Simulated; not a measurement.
# BN: convergence and level of theory in optics, part 2 of 2

Aim: to see which settings the spectrum of BN depends on, and what each costs. The cell comes from an older database entry, whose edges can differ from later determinations, mostly by under a per cent.

DFT, PBE, plane-wave PAW, default files, scalar-relativistic, independent-particle optical response without local fields.

So far, electronic dielectric constant ε∞, mean over x, y and z (by symmetry where fewer were run): step 2 (spectrum) 4.71.

The database entry behind the starting cell has ideal inner coordinates that were not refined, so it need not match the best structure at ambient conditions.

In doubt: masses and optical values from hybrid runs of this build are listed as unsure, which bears on optical spectra.

## 6. Functional r2SCAN

r2SCAN is a meta-GGA; through the kinetic-energy density it tends to open gaps somewhat over a GGA.

This step: DFT, r2SCAN, plane-wave PAW, default files, scalar-relativistic, independent-particle optical response without local fields.

Input file input.yaml:

```yaml
crystal:
  lattice:
    - [2.536, 0.0, 0.0]
    - [-1.268, 2.196240424, 0.0]
    - [0.0, 0.0, 4.199]
  atoms:
    - { symbol: "N", position: [0.3333333333, 0.6666666667, 0.875] }
    - { symbol: "N", position: [0.6666666667, 0.3333333333, 0.375] }
    - { symbol: B, position: [0.3333333333, 0.6666666667, 0.5] }
    - { symbol: B, position: [0.6666666667, 0.3333333333, 0.0] }
kpoints:
  mp_grid: { grid: [10, 10, 5] }
scf:
  occupations: { method: fixed }
hamiltonian:
  xc: r2scan
  pseudopotentials: { kind: paw }
output:
  optics:
    e_range: [0, 20]
    de: 0.05
    sigma: 0.1
    nscf_kmesh: { grid: [12, 12, 6] }
    bands: { spectra_wanted_up_to: 20 }
```

Launch:

```sh
> dft run input.yaml --threads 4 --pin off --max-ram 8192MiB --backend cpu --events-out ev --progress --plain --runs-dir out
```

Numbers of over 12 decimals in the logs are rounded to 6 here.

Output:

```text
[...]
Crystal: 4 atoms, lattice volume = 23.387 Å³
Basis set: ecut = 500 eV, 591 PW (Γ), exchange–correlation on 80×80×128 points (64 copies of the dense FFT grid, shifted against one another)
Bands: 12, of which v1, the nominal top of the filled ones, is band 8 counted from 1 (7 counted from 0)
[...]
k-points: 42 of 500 (time reversal used)
[...]
SCF 1 converged in 8 iterations: F = -1087.933988 eV  dr2 = 2.44e-13
[...]
SCF converged after 8 iterations
Free energy (F): -1087.933988 eV
[...]
Fermi energy:    11.327155 eV
[...]
(head of the table of spectra)
# eps_inf(xx yy zz) = 4.371174 4.371174 4.523860
# eps_inf_bands = all
# eps_inf_summed_bands(xx yy zz) = 4.324541 4.324541 4.479672
# eps_inf_completed(xx yy zz) = 4.371174 4.371174 4.523860
# k_sum = mesh_cells
# eps2_relative_error = 0.0005
# eps_inf_relative_error = 0.0045
# f_sum_n_eff(xx yy zz) = 13.416774 13.416774 13.453495 of n_electrons = 16.000000
# f_sum_n_eff_momentum_only(xx yy zz) = 13.077077 13.077077 13.114541
# n_bands = 24
# n_bands_set_by = photon_energy
# valid_up_to_ev = 29.747408
# evaluated_top_ev = 57.700000
# all_electron_strengths = true
# band_completion = completed
# lanczos_steps = 5
# wanted_up_to_ev = 20.000000
# change_inside_cells = 0.0005 (estimated)
```

Wall time 17 s (4 threads of Intel Xeon Platinum 8488C (Sapphire Rapids), shared host); peak memory 0.82 GiB.

Read-outs, printed or worked out from the files:

- electronic dielectric constant ε∞, mean over x, y and z (by symmetry where fewer were run): 4.422
- absorption onset, first axis (α over 10⁴ cm⁻¹, or the direct gap if that lies higher): 9.205 eV
- main peak of Im epsilon, first axis: 11.53 eV
- least direct gap on the mesh: 9.070 eV
- spectra valid up to: 29.75 eV
- program's estimate of the k-sum error in Im epsilon: 0.05 %
- electrons in the f-sum: 13.42

The runs together, line E ∥ x or y. The Im ε, E ∥ x or y by photon energy; read off at these points:

| photon energy (eV) | base run | functional r2SCAN |
| --- | --- | --- |
| 8.00 | 0 | 0 |
| 8.50 | 0.0598 | 0 |
| 9.00 | 0.608 | 0.00305 |
| 9.50 | 1.62 | 0.415 |
| 10.00 | 3.79 | 0.987 |
| 10.50 | 10.1 | 2.35 |
| 10.75 | 18.6 | 3.88 |
| 11.00 | 15.9 | 7.59 |
| 11.50 | 12.8 | 17.2 |
| 11.80 | 14.3 | 14.9 |
| 12.00 | 12.9 | 12.5 |
| 12.50 | 9.33 | 13.2 |
| 13.00 | 7.73 | 10.9 |
| 13.50 | 8.16 | 8.20 |
| 14.00 | 8.07 | 7.42 |
| 14.50 | 7.26 | 8.23 |
| 15.00 | 5.84 | 7.62 |
| 15.50 | 4.71 | 6.77 |
| 16.00 | 3.79 | 5.45 |
| 16.50 | 3.49 | 4.37 |
| 17.00 | 2.94 | 3.57 |
| 17.50 | 2.49 | 3.32 |
| 18.00 | 1.99 | 2.84 |
| 18.50 | 2.04 | 2.42 |
| 19.00 | 1.78 | 1.99 |
| 19.50 | 1.57 | 1.98 |
| 20.00 | 1.42 | 1.78 |

ε∞ goes from 4.71 to 4.42, the least direct gap goes from 8.36 to 9.07 eV, the onset goes from 8.51 to 9.21 eV and the main peak goes from 10.8 to 11.5 eV, at about the same cost.

## 7. Static response with local fields, r2SCAN

A static field by perturbation theory: the induced potential is included, and the Born charges come with it.

This step: DFT, r2SCAN, plane-wave PAW, default files, scalar-relativistic, static field response by perturbation theory with local fields.

input.yaml, as its differences from that of step 6:

```diff
@@ -17,8 +17,2 @@
   pseudopotentials: { kind: paw }
-output:
-  optics:
-    e_range: [0, 20]
-    de: 0.05
-    sigma: 0.1
-    nscf_kmesh: { grid: [12, 12, 6] }
-    bands: { spectra_wanted_up_to: 20 }
+dielectric: {}
```

Output:

```text
[...]
Crystal: 4 atoms, lattice volume = 23.387 Å³
Basis set: ecut = 500 eV, 591 PW (Γ), exchange–correlation on 80×80×128 points (64 copies of the dense FFT grid, shifted against one another)
Bands: 12, of which v1, the nominal top of the filled ones, is band 8 counted from 1 (7 counted from 0)
[...]
k-points: 141 of 500 (irreducible under 2 space group operations, time reversal used)
[...]
SCF 1 converged in 7 iterations: F = -1087.933988 eV  dr2 = 6.07e-12
[...]
DFPT response loops at Γ: preconditioner auto → none (the input reference at scf.mixing.eps_inf says where Resta's filter doesn't serve); β = 0.50; Broyden in place of MSR1
[...]
Bands: 9, of which v1, the nominal top of the filled ones, is band 8 counted from 1 (7 counted from 0)
k-points: 90 of 600 (irreducible under 4 space group operations, time reversal used)
[...]
SCF 1 converged in 3 iterations: F = -1087.930728 eV  dr2 = 1.24e-8
[...]
SCF converged after 7 iterations
Free energy (F): -1087.933988 eV
[...]
Fermi energy:    11.327153 eV
[...]
ε∞ (high-frequency dielectric tensor):
[...]
solved inside a basis spanned on kpoints, on 10×10×6 k-points, its susceptibility summed on 14×14×8: ε∞ is read to err by 1.2e-2, Z* by 6.9e-3 e (field_mesh: kpoints solves on kpoints); Z* is corrected for what the basis lacks
```

The job ended after 15 s (4 threads; peak memory 0.76 GiB).

This step gave:

| Property | Result |
| --- | --- |
| electronic dielectric constant ε∞, mean over x, y and z (by symmetry where fewer were run) | 4.454 |

ε∞ with local fields:

```
4.40 0.00 0.00
0.00 4.40 0.00
0.00 0.00 4.56
```

Diagonal elements. Born, by row:

| atom | Z*xx (e) | Z*yy (e) | Z*zz (e) |
| --- | --- | --- | --- |
| N1 | -1.917 | -1.917 | -2.019 |
| N2 | -1.917 | -1.917 | -2.019 |
| B3 | 1.917 | 1.917 | 2.019 |
| B4 | 1.917 | 1.917 | 2.019 |

The principal values of the ε∞ with local fields are 4.40, 4.40 and 4.56.

## 8. Runs side by side

Missteps, static runs and runs along another axis are left out of this table.

Times are for 4 threads of Intel Xeon Platinum 8488C (Sapphire Rapids), shared host. The runs compared:

| no. | run | electronic dielectric constant ε∞, mean over x, y and z (by symmetry where fewer were run) | least direct gap on the mesh (eV) | time | memory (GiB) |
| --- | --- | --- | --- | --- | --- |
| 1 | spectrum | 4.708 | 8.361 | 15 s | 0.75 |
| 2 | base functional on a coarse mesh, 8×8×4 (k not converged) | 4.668 | 8.357 | 0.97 s | 0.40 |
| 3 | hybrid HSE06 (k not converged) | 4.085 | 10.02 | 88 s | 0.69 |
| 4 | functional LDA | 4.755 | 8.234 | 15 s | 0.75 |
| 5 | functional r2SCAN | 4.422 | 9.070 | 17 s | 0.82 |

## 9. What came out

| Item | Value |
| --- | --- |
| electronic dielectric constant ε∞, mean over x, y and z (by symmetry where fewer were run) (independent particles) | 4.71 |
| absorption onset, first axis (α over 10⁴ cm⁻¹, or the direct gap if that lies higher) | 8.51 eV |
| main peak of Im epsilon, first axis | 10.8 eV |
| electronic dielectric constant ε∞, mean over x, y and z (by symmetry where fewer were run) (static response with local fields, r2SCAN) | 4.45 |

ε∞ moves most in “hybrid HSE06, against base functional on a coarse mesh, 8×8×4” (-12 %), “functional r2SCAN” (-6 %) and “functional LDA” (+1 %). The absorption coefficient passes 10⁴ cm⁻¹ at 8.51 eV, in the ultraviolet, so the visible is passed. Across the runs of step 8 the electronic dielectric constant ε∞, mean over x, y and z (by symmetry where fewer were run) runs from 4.08 (hybrid HSE06 (k not converged)) to 4.75 (functional LDA), while the wall time spans a factor of 91. In the base spectrum excitons and phonon-assisted transitions are missing, and so are local fields; PBE gaps are as a rule too small, which pulls the onset down and ε∞ up. In the base run ε includes the program's bounded estimate of what the bands above those summed add.

[Logs are printed without paths, hosts, clocks, repeated set-up lines and the standing remarks that a program may print on its own settings, such as how far it seeks lower states.]

[Hosts, paths, dates, database ids (printed as entryN), source tags and the programs' standing remarks are cut or masked in the printed files.]
